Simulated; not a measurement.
# Molecular dynamics of cubic perovskite-type RbCaH3, size series (135 atoms), part 2 of 3

Aim: follow cubic perovskite-type RbCaH3, size series (135 atoms) for a short time with forces from DFT, then look at structure and electrons in the last frame.

Kohn-Sham DFT, PBE, PAW (set soft_2), plane waves.

The cell: 27 Rb, 27 Ca and 81 H. Only the Γ point is sampled, in a cell whose shortest periodic width is 14 Å.

So far. Step 2 (Single point at the start): The r.m.s. force component of 0.19 eV/Å and the pressure of -0.0029 GPa set the starting point.

## Step 3: Dynamics started at 300 K

A Nosé–Hoover thermostat steers the temperature while disturbing the dynamics little. The time step is 0.5 fs, short enough for the stretching of bonds to hydrogen.

input.yaml

```yaml
crystal:
  lattice:
    - [13.641, 0.0, 0.0]
    - [0.0, 13.641, 0.0]
    - [0.0, 0.0, 13.641]
  atoms:
    [... the 135 atom lines of step 2 ...]
kpoints:
  mp_grid: { grid: [1, 1, 1] }
hamiltonian:
  xc: pbe
scf:
  occupations: { method: gaussian, width: 0.05 }
output:
  forces: true
  stress: true
md:
  timestep: 0.5
  n_steps: 202
  ensemble: nvt_nose_hoover
  temperature: 300
  initial_velocities: maxwell_boltzmann
  seed: 6261
```

Run with:

```
> dft run input.yaml --threads 4 --pin off --max-ram 15872MiB --backend cpu --events-out ev --progress --plain --runs-dir out
```

Numbers of over 12 decimals in the logs are rounded to 6 here.

What it wrote:

```text
Warning: md: disabling space-group detection — thermal motion breaks the input geometry's symmetry, so no spatial operation reduces the k-mesh or symmetrises the density; time reversal is kept, so that k and −k are solved as one point where they differ and the mesh holds both, and exact exchange and, on two spinor components, a DFT+U term hold to it where the run has them: [...]
Warning: output.stress: scf.convergence.dr2_threshold = 1e-7 eV (the SCF's general default) is looser than the 1.08e-8 eV advised for a printed stress (1e-10 eV for each atom of the cell: 135, of which 108 are counted). What an SCF threshold leaves in a stress goes as its square root, and in the free energy as the threshold itself, and one threshold admits the most on a small cell: [...]
[...]
Crystal: 135 atoms, lattice volume = 2538.275 Å³
Basis set: ecut = 420 eV, 49509 PW (Γ), exchange–correlation on 192×192×192 points (8 copies of the dense FFT grid, shifted against one another)
Bands: 432, of which v1, the nominal top of the filled ones, is band 297 counted from 1 (296 counted from 0)
Symmetry: 1 space group operations
k-points: 1
[...]
SCF iter   1: F=—  HF=-138609.950634 eV  |F-HF|=—  |Δ(HF+E_count)|=         —  Δρ=8.68e-4  dr2=3.17e-2  ethr=1.77e-3  ⟨swp⟩=11.0  Hψ=2594  notcnv=0  defer=6
[...]
SCF iter   7: F=-138609.966540 eV  HF=-138609.966540 eV  |F-HF|=1.48e-8  |Δ(HF+E_count)|=   3.21e-7  Δρ=6.71e-7  dr2=1.03e-8  ethr=1.68e-11  ⟨swp⟩=4.0  Hψ=1076  notcnv=0
SCF 1 converged in 7 iterations: F = -138609.966540 eV  dr2 = 1.03e-8
[...]
md step     0: t =     0.00 fs  T =   300.0 K  F+E_penalty+E_count = -138609.96653998 eV  E_kin = 5.196252 eV  conserved = -138604.77028802 eV  P_inst = 0.2174 GPa  (7 SCF iters)
[... from here on, the SCF cycles and remarks between the steps are left out ...]
md step     1: t =     0.50 fs  T =   300.1 K  F+E_penalty+E_count = -138609.96848038 eV  E_kin = 5.198159 eV  conserved = -138604.77032120 eV  P_inst = 0.2166 GPa  (6 SCF iters)
md step     2: t =     1.00 fs  T =   299.0 K  F+E_penalty+E_count = -138609.94990844 eV  E_kin = 5.179594 eV  conserved = -138604.77031489 eV  P_inst = 0.2162 GPa  (6 SCF iters)
md step     3: t =     1.50 fs  T =   296.8 K  F+E_penalty+E_count = -138609.91089962 eV  E_kin = 5.140631 eV  conserved = -138604.77026985 eV  P_inst = 0.2163 GPa  (6 SCF iters)
md step     4: t =     2.00 fs  T =   293.4 K  F+E_penalty+E_count = -138609.85217344 eV  E_kin = 5.081993 eV  conserved = -138604.77018566 eV  P_inst = 0.2167 GPa  (6 SCF iters)
md step     5: t =     2.50 fs  T =   289.0 K  F+E_penalty+E_count = -138609.77508375 eV  E_kin = 5.005036 eV  conserved = -138604.77006228 eV  P_inst = 0.2175 GPa  (3 SCF iters)
md step     6: t =     3.00 fs  T =   283.6 K  F+E_penalty+E_count = -138609.68158412 eV  E_kin = 4.911712 eV  conserved = -138604.76990500 eV  P_inst = 0.2185 GPa  (3 SCF iters)
md step     7: t =     3.50 fs  T =   277.4 K  F+E_penalty+E_count = -138609.57416685 eV  E_kin = 4.804513 eV  conserved = -138604.76971835 eV  P_inst = 0.2195 GPa  (3 SCF iters)
md step     8: t =     4.00 fs  T =   270.6 K  F+E_penalty+E_count = -138609.45577529 eV  E_kin = 4.686378 eV  conserved = -138604.76950969 eV  P_inst = 0.2204 GPa  (2 SCF iters)
md step     9: t =     4.50 fs  T =   263.3 K  F+E_penalty+E_count = -138609.32969083 eV  E_kin = 4.560584 eV  conserved = -138604.76928995 eV  P_inst = 0.2211 GPa  (3 SCF iters)
md step    10: t =     5.00 fs  T =   255.8 K  F+E_penalty+E_count = -138609.19939830 eV  E_kin = 4.430611 eV  conserved = -138604.76906641 eV  P_inst = 0.2212 GPa  (6 SCF iters)
md step    11: t =     5.50 fs  T =   248.3 K  F+E_penalty+E_count = -138609.06843480 eV  E_kin = 4.299990 eV  conserved = -138604.76884826 eV  P_inst = 0.2207 GPa  (3 SCF iters)
md step    12: t =     6.00 fs  T =   240.9 K  F+E_penalty+E_count = -138608.94023295 eV  E_kin = 4.172149 eV  conserved = -138604.76864522 eV  P_inst = 0.2194 GPa  (2 SCF iters)
md step    13: t =     6.50 fs  T =   233.8 K  F+E_penalty+E_count = -138608.81796737 eV  E_kin = 4.050253 eV  conserved = -138604.76847003 eV  P_inst = 0.2172 GPa  (3 SCF iters)
md step    14: t =     7.00 fs  T =   227.3 K  F+E_penalty+E_count = -138608.70441468 eV  E_kin = 3.937075 eV  conserved = -138604.76832750 eV  P_inst = 0.2138 GPa  (2 SCF iters)
md step    15: t =     7.50 fs  T =   221.4 K  F+E_penalty+E_count = -138608.60183796 eV  E_kin = 3.834880 eV  conserved = -138604.76821927 eV  P_inst = 0.2094 GPa  (3 SCF iters)
md step    16: t =     8.00 fs  T =   216.2 K  F+E_penalty+E_count = -138608.51190758 eV  E_kin = 3.745333 eV  conserved = -138604.76815200 eV  P_inst = 0.2039 GPa  (2 SCF iters)
md step    17: t =     8.50 fs  T =   211.9 K  F+E_penalty+E_count = -138608.43565499 eV  E_kin = 3.669466 eV  conserved = -138604.76812723 eV  P_inst = 0.1974 GPa  (3 SCF iters)
md step    18: t =     9.00 fs  T =   208.3 K  F+E_penalty+E_count = -138608.37346874 eV  E_kin = 3.607673 eV  conserved = -138604.76814195 eV  P_inst = 0.1899 GPa  (2 SCF iters)
md step    19: t =     9.50 fs  T =   205.5 K  F+E_penalty+E_count = -138608.32512628 eV  E_kin = 3.559738 eV  conserved = -138604.76819085 eV  P_inst = 0.1816 GPa  (2 SCF iters)
md step    20: t =    10.00 fs  T =   203.5 K  F+E_penalty+E_count = -138608.28985777 eV  E_kin = 3.524901 eV  conserved = -138604.76826668 eV  P_inst = 0.1727 GPa  (6 SCF iters)
md step    21: t =    10.50 fs  T =   202.2 K  F+E_penalty+E_count = -138608.26643257 eV  E_kin = 3.501940 eV  conserved = -138604.76836283 eV  P_inst = 0.1635 GPa  (3 SCF iters)
md step    22: t =    11.00 fs  T =   201.4 K  F+E_penalty+E_count = -138608.25326111 eV  E_kin = 3.489270 eV  conserved = -138604.76847551 eV  P_inst = 0.1541 GPa  (3 SCF iters)
md step    23: t =    11.50 fs  T =   201.2 K  F+E_penalty+E_count = -138608.24850258 eV  E_kin = 3.485059 eV  conserved = -138604.76859870 eV  P_inst = 0.1450 GPa  (2 SCF iters)
[...]
md step   195: t =    97.50 fs  T =   200.2 K  F+E_penalty+E_count = -138607.54322206 eV  E_kin = 3.468178 eV  conserved = -138604.76888629 eV  P_inst = 0.3359 GPa  (2 SCF iters)
md step   196: t =    98.00 fs  T =   199.8 K  F+E_penalty+E_count = -138607.53145854 eV  E_kin = 3.460896 eV  conserved = -138604.76887513 eV  P_inst = 0.3382 GPa  (3 SCF iters)
md step   197: t =    98.50 fs  T =   199.2 K  F+E_penalty+E_count = -138607.51584393 eV  E_kin = 3.449741 eV  conserved = -138604.76885385 eV  P_inst = 0.3405 GPa  (2 SCF iters)
md step   198: t =    99.00 fs  T =   198.3 K  F+E_penalty+E_count = -138607.49673430 eV  E_kin = 3.435064 eV  conserved = -138604.76882379 eV  P_inst = 0.3428 GPa  (3 SCF iters)
md step   199: t =    99.50 fs  T =   197.3 K  F+E_penalty+E_count = -138607.47464876 eV  E_kin = 3.417386 eV  conserved = -138604.76878035 eV  P_inst = 0.3449 GPa  (2 SCF iters)
md step   200: t =   100.00 fs  T =   196.1 K  F+E_penalty+E_count = -138607.45026206 eV  E_kin = 3.397379 eV  conserved = -138604.76872514 eV  P_inst = 0.3469 GPa  (6 SCF iters)
md step   201: t =   100.50 fs  T =   194.9 K  F+E_penalty+E_count = -138607.42438416 eV  E_kin = 3.375846 eV  conserved = -138604.76866457 eV  P_inst = 0.3487 GPa  (3 SCF iters)
md step   202: t =   101.00 fs  T =   193.6 K  F+E_penalty+E_count = -138607.39792441 eV  E_kin = 3.353693 eV  conserved = -138604.76860048 eV  P_inst = 0.3501 GPa  (6 SCF iters)
SCF converged after 6 iterations
Free energy (F): -138607.397924 eV
[...]
Internal energy: -138607.397924 eV  (E = F + TS)
E sigma→0 (E₀):  -138607.397924 eV
Fermi energy:    4.044498 eV
[...]
--- Forces (eV/Å), atoms counted from 1 ---
  atom   1  Rb    -0.03479226    -0.10839049    -0.00339152
  atom   2  Ca    -0.06615003    -0.37812241     0.27086366
  atom   3  H     -0.00040962     0.01370106     0.30963232
  atom   4  H      0.38454251    -0.03092822    -0.11642768
  atom   5  H      0.02820545    -0.02036036    -0.00484012
  atom   6  Rb    -0.00944221    -0.12912489     0.06417414
  atom   7  Ca     0.03886281    -0.11470670     0.02613559
  atom   8  H     -0.30233293    -0.06900799     0.31539792
  atom   9  H     -0.13451813     0.06275751    -0.10491646
  atom  10  H     -0.03629552    -0.02021039    -0.14377691
  atom  11  Rb     0.17195572    -0.01779374    -0.22307230
  atom  12  Ca     0.10782885    -0.06008903     0.24035444
  atom  13  H     -0.03068435     0.09962281    -0.12986866
  atom  14  H     -0.15142210    -0.00952118     0.15820586
[...]
atom 134  H     -0.04402803    -0.06320925     0.21635201
  atom 135  H     -0.12720732    -0.19420004     0.10663598
  max |Σ_I F_I| component: 3.20e-5 eV/Å
--- Stress (GPa, compression-positive) ---
        0.197046       0.020873       0.000989
        0.020873       0.245807       0.029376
        0.000989       0.029376       0.181052
  P = ⅓ Tr σ = 0.2080 GPa (2.080 kbar)
--- MD trajectory: 202 steps, t = 0.0 → 101.0 fs ---
  final state: T = 193.6 K   F+E_penalty+E_count = -138607.39792441 eV   E_kin = 3.353693 eV
  conserved energy: peak-to-peak 2.194e-3 eV (1.625e-5 eV/atom) over 101.0 fs
```

The job ended after 36 min (4 threads of Arm Neoverse V2, shared host; peak memory 3.3 GiB).

The program notes that the SCF threshold is loose for the stress and it switched symmetry off.

The trajectory, sampled:

| time (fs) | T (K) | potential (meV/atom) | conserved (meV/atom) |
| --- | --- | --- | --- |
| 0.0 | 300 | 0.0 | 0.00 |
| 6.5 | 234 | 8.5 | 0.01 |
| 13.5 | 203 | 12.5 | 0.01 |
| 20.0 | 194 | 13.7 | 0.01 |
| 27.0 | 225 | 10.0 | 0.01 |
| 33.5 | 223 | 10.7 | 0.01 |
| 40.5 | 199 | 14.0 | 0.01 |
| 47.0 | 218 | 12.1 | 0.01 |
| 54.0 | 188 | 16.3 | 0.01 |
| 60.5 | 184 | 17.3 | 0.01 |
| 67.5 | 197 | 16.2 | 0.01 |
| 74.0 | 204 | 15.9 | 0.01 |
| 81.0 | 191 | 18.0 | 0.01 |
| 87.5 | 173 | 20.8 | 0.01 |
| 94.5 | 198 | 18.1 | 0.01 |
| 101.0 | 194 | 19.0 | 0.01 |

Mean square displacement from the first frame to the last: Rb 0.065 Å², Ca 0.042 Å², H 0.066 Å².

Mean square displacement against time lag:

| time lag (fs) | Ca (Å²) | H (Å²) | Rb (Å²) |
| --- | --- | --- | --- |
| 0.5 | 2.7e-6 | 1.3e-4 | 2.1e-6 |
| 2.5 | 6.7e-5 | 0.00311 | 5.2e-5 |
| 4.5 | 2.2e-4 | 0.00973 | 1.7e-4 |
| 6.5 | 4.5e-4 | 0.0194 | 3.5e-4 |
| 10.5 | 0.00113 | 0.0440 | 9.1e-4 |
| 13.0 | 0.00170 | 0.0603 | 0.00139 |
| 15.0 | 0.00222 | 0.0727 | 0.00185 |
| 17.0 | 0.00281 | 0.0837 | 0.00237 |
| 19.0 | 0.00344 | 0.0933 | 0.00295 |
| 21.0 | 0.00413 | 0.101 | 0.00359 |
| 23.0 | 0.00487 | 0.108 | 0.00429 |
| 27.5 | 0.00670 | 0.120 | 0.00609 |
| 29.5 | 0.00758 | 0.124 | 0.00699 |
| 31.5 | 0.00848 | 0.128 | 0.00795 |
| 33.5 | 0.00941 | 0.132 | 0.00897 |
| 35.5 | 0.0104 | 0.136 | 0.0100 |
| 38.0 | 0.0115 | 0.139 | 0.0115 |
| 40.0 | 0.0125 | 0.140 | 0.0127 |
| 44.0 | 0.0144 | 0.139 | 0.0152 |
| 46.0 | 0.0154 | 0.136 | 0.0166 |
| 48.0 | 0.0164 | 0.132 | 0.0180 |
| 50.5 | 0.0176 | 0.126 | 0.0198 |

The drift taken off is the plain mean over atoms, not the centre of mass, so with hydrogen in the cell the heavy atoms' values at short lags are too large.

Over the second half of 101 fs the temperature averages 192 K with swings of 10 K r.m.s. The conserved energy stays within 0.016 meV/atom, peak to peak. From first frame to last H has the largest mean square displacement, 0.066 Å² at the end; the farthest move is 0.47 Å. The mean temperature of 192 K lies well off the 300 K of the input, so the thermostat hasn't yet brought the run to equilibrium. The run spans 0.10 ps, too short for its means to be equilibrium values.

## Step 4: Structure statistics late in the run

The g(r) is a mean over the second half; what follows it is taken at the last frame.

Bonds before and after, by the cutoffs listed below:

| pair | bonds before | bonds after | mean before (Å) | mean after (Å) | spread before (Å) | spread after (Å) |
| --- | --- | --- | --- | --- | --- | --- |
| H-Ca | 162 | 162 | 2.276 | 2.285 | 0.071 | 0.093 |

Density 2.27 g/cm³, 18.80 Å³ an atom.

Mean of 14 frames. Pair distribution functions g(r), in bins of 0.2 Å:

| r (Å) | total | H-H | H-Ca | H-Rb | Ca-Ca | Ca-Rb | Rb-Rb |
| --- | --- | --- | --- | --- | --- | --- | --- |
| 2.00 | 0.05 | 0.00 | 0.22 | 0.00 | 0.00 | 0.00 | 0.00 |
| 2.20 | 2.11 | 0.00 | 8.77 | 0.00 | 0.00 | 0.00 | 0.00 |
| 2.40 | 1.26 | 0.00 | 5.25 | 0.00 | 0.00 | 0.00 | 0.00 |
| 2.60 | 0.04 | 0.00 | 0.15 | 0.03 | 0.00 | 0.00 | 0.00 |
| 2.80 | 0.29 | 0.18 | 0.00 | 0.91 | 0.00 | 0.00 | 0.00 |
| 3.00 | 1.70 | 2.19 | 0.00 | 3.79 | 0.00 | 0.00 | 0.00 |
| 3.20 | 2.96 | 4.51 | 0.00 | 5.55 | 0.00 | 0.00 | 0.00 |
| 3.40 | 1.61 | 2.41 | 0.00 | 3.08 | 0.00 | 0.00 | 0.00 |
| 3.60 | 0.42 | 0.34 | 0.00 | 1.02 | 0.00 | 0.71 | 0.00 |
| 3.80 | 0.60 | 0.02 | 0.00 | 0.15 | 0.00 | 6.91 | 0.00 |
| 4.00 | 0.79 | 0.06 | 0.00 | 0.02 | 0.00 | 9.40 | 0.17 |
| 4.20 | 0.35 | 0.33 | 0.00 | 0.00 | 0.08 | 2.19 | 1.27 |
| 4.40 | 0.66 | 1.07 | 0.00 | 0.00 | 3.74 | 0.10 | 2.96 |
| 4.60 | 0.99 | 1.48 | 0.11 | 0.00 | 6.46 | 0.00 | 4.30 |
| 4.80 | 0.66 | 0.55 | 1.50 | 0.00 | 0.57 | 0.00 | 2.07 |
| 5.00 | 1.25 | 0.20 | 4.83 | 0.03 | 0.00 | 0.00 | 0.11 |
| 5.20 | 1.38 | 0.67 | 4.12 | 0.61 | 0.00 | 0.00 | 0.00 |
| 5.40 | 1.57 | 1.79 | 0.99 | 2.86 | 0.00 | 0.00 | 0.00 |
| 5.60 | 1.78 | 2.23 | 0.04 | 4.05 | 0.00 | 0.00 | 0.00 |
| 5.80 | 0.91 | 1.33 | 0.00 | 1.80 | 0.00 | 0.00 | 0.02 |
| 6.00 | 0.25 | 0.46 | 0.00 | 0.29 | 0.00 | 0.00 | 0.45 |
| 6.20 | 0.44 | 0.81 | 0.00 | 0.02 | 1.48 | 0.00 | 2.06 |
| 6.40 | 1.03 | 1.43 | 0.22 | 0.01 | 6.46 | 0.00 | 5.02 |
| 6.60 | 0.99 | 1.01 | 1.67 | 0.06 | 2.92 | 0.00 | 2.50 |
| 6.80 | 1.21 | 0.46 | 3.75 | 0.45 | 0.00 | 0.00 | 0.75 |
| 7.00 | 1.21 | 1.00 | 2.05 | 1.48 | 0.00 | 0.07 | 0.07 |
| 7.20 | 1.26 | 1.62 | 0.36 | 2.12 | 0.00 | 0.99 | 0.00 |
| 7.40 | 1.06 | 0.90 | 0.01 | 1.31 | 0.00 | 5.22 | 0.14 |

Bonds by pair of elements; cutoffs follow the first minimum of g(r), held within bounds set by covalent radii, and pairs that aren't listed don't count as bonded:

| pair A-B | cutoff (Å) | bonds | mean length (Å) | spread (Å) | shortest (Å) | B about A | A about B |
| --- | --- | --- | --- | --- | --- | --- | --- |
| H-Ca | 2.93 | 162 | 2.29 | 0.093 | 2.06 | 2 | 6 |
| H-Rb | 3.64 | 309 | 3.20 | 0.19 | 2.64 | 3.81 | 11.4 |

The cutoff for H-Rb falls short of the minimum of g(r), so counts run low and odd coordinations can be artefacts.

How many atoms have how many bonded neighbours:

| element | mean | 4 | 5 | 6 | 10 | 11 | 12 |
| --- | --- | --- | --- | --- | --- | --- | --- |
| Ca | 6 | 0 | 0 | 27 | 0 | 0 | 0 |
| H | 5.82 | 1 | 13 | 67 | 0 | 0 | 0 |
| Rb | 11.4 | 0 | 0 | 0 | 3 | 9 | 15 |

Bond angles, per cent of each kind in bins of 5°:

| angle (°) | Ca-H-Rb | Rb-H-Rb | H-Ca-H | Ca-H-Ca |
| --- | --- | --- | --- | --- |
| 75–80 | 0.2 | 1.6 | 2.0 | 0.0 |
| 80–85 | 14.4 | 9.7 | 12.6 | 0.0 |
| 85–90 | 37.4 | 19.5 | 25.7 | 0.0 |
| 90–95 | 33.3 | 21.7 | 24.9 | 0.0 |
| 95–100 | 11.7 | 12.2 | 12.8 | 0.0 |
| 100–105 | 2.8 | 2.0 | 1.7 | 0.0 |
| 105–110 | 0.3 | 0.0 | 0.2 | 0.0 |
| 110–115 | 0.0 | 0.0 | 0.0 | 0.0 |
| 115–120 | 0.0 | 0.0 | 0.0 | 0.0 |
| 120–125 | 0.0 | 0.0 | 0.0 | 0.0 |
| 125–130 | 0.0 | 0.0 | 0.0 | 0.0 |
| 130–135 | 0.0 | 0.0 | 0.0 | 0.0 |
| 135–140 | 0.0 | 0.0 | 0.0 | 0.0 |
| 140–145 | 0.0 | 0.0 | 0.0 | 0.0 |
| 145–150 | 0.0 | 0.0 | 0.0 | 0.0 |
| 150–155 | 0.0 | 0.0 | 0.0 | 0.0 |
| 155–160 | 0.0 | 0.2 | 0.0 | 1.2 |
| 160–165 | 0.0 | 1.4 | 0.2 | 12.3 |
| 165–170 | 0.0 | 5.4 | 5.4 | 30.9 |
| 170–175 | 0.0 | 15.8 | 7.9 | 39.5 |
| 175–180 | 0.0 | 10.4 | 6.4 | 16.0 |

Bond angles (no mean is given where the spread exceeds 20°):

| angle | count | mean (°) | spread (°) |
| --- | --- | --- | --- |
| Ca-H-Rb | 618 | 90.2 | 4.8 |
| Rb-H-Rb | 442 | - | - |
| H-Ca-H | 405 | - | - |
| Ca-H-Ca | 81 | 170 | 4.4 |

First main peaks of g(r), for some of the pairs, lie near 3.22 Å (H-H), 2.27 Å (H-Ca), 3.18 Å (H-Rb), 4.54 Å (Ca-Ca), 3.93 Å (Ca-Rb) and 4.61 Å (Rb-Rb). The Ca-H-Rb angle averages 90° with a spread of 5°.

(Part 2 of 3 ends here.)

[Logs are printed without paths, hosts, clocks, repeated set-up lines and the standing remarks that a program may print on its own settings, such as how far it seeks lower states.]

[Hosts, paths, dates, database ids (printed as entryN), source tags and the programs' standing remarks are cut or masked in the printed files.]
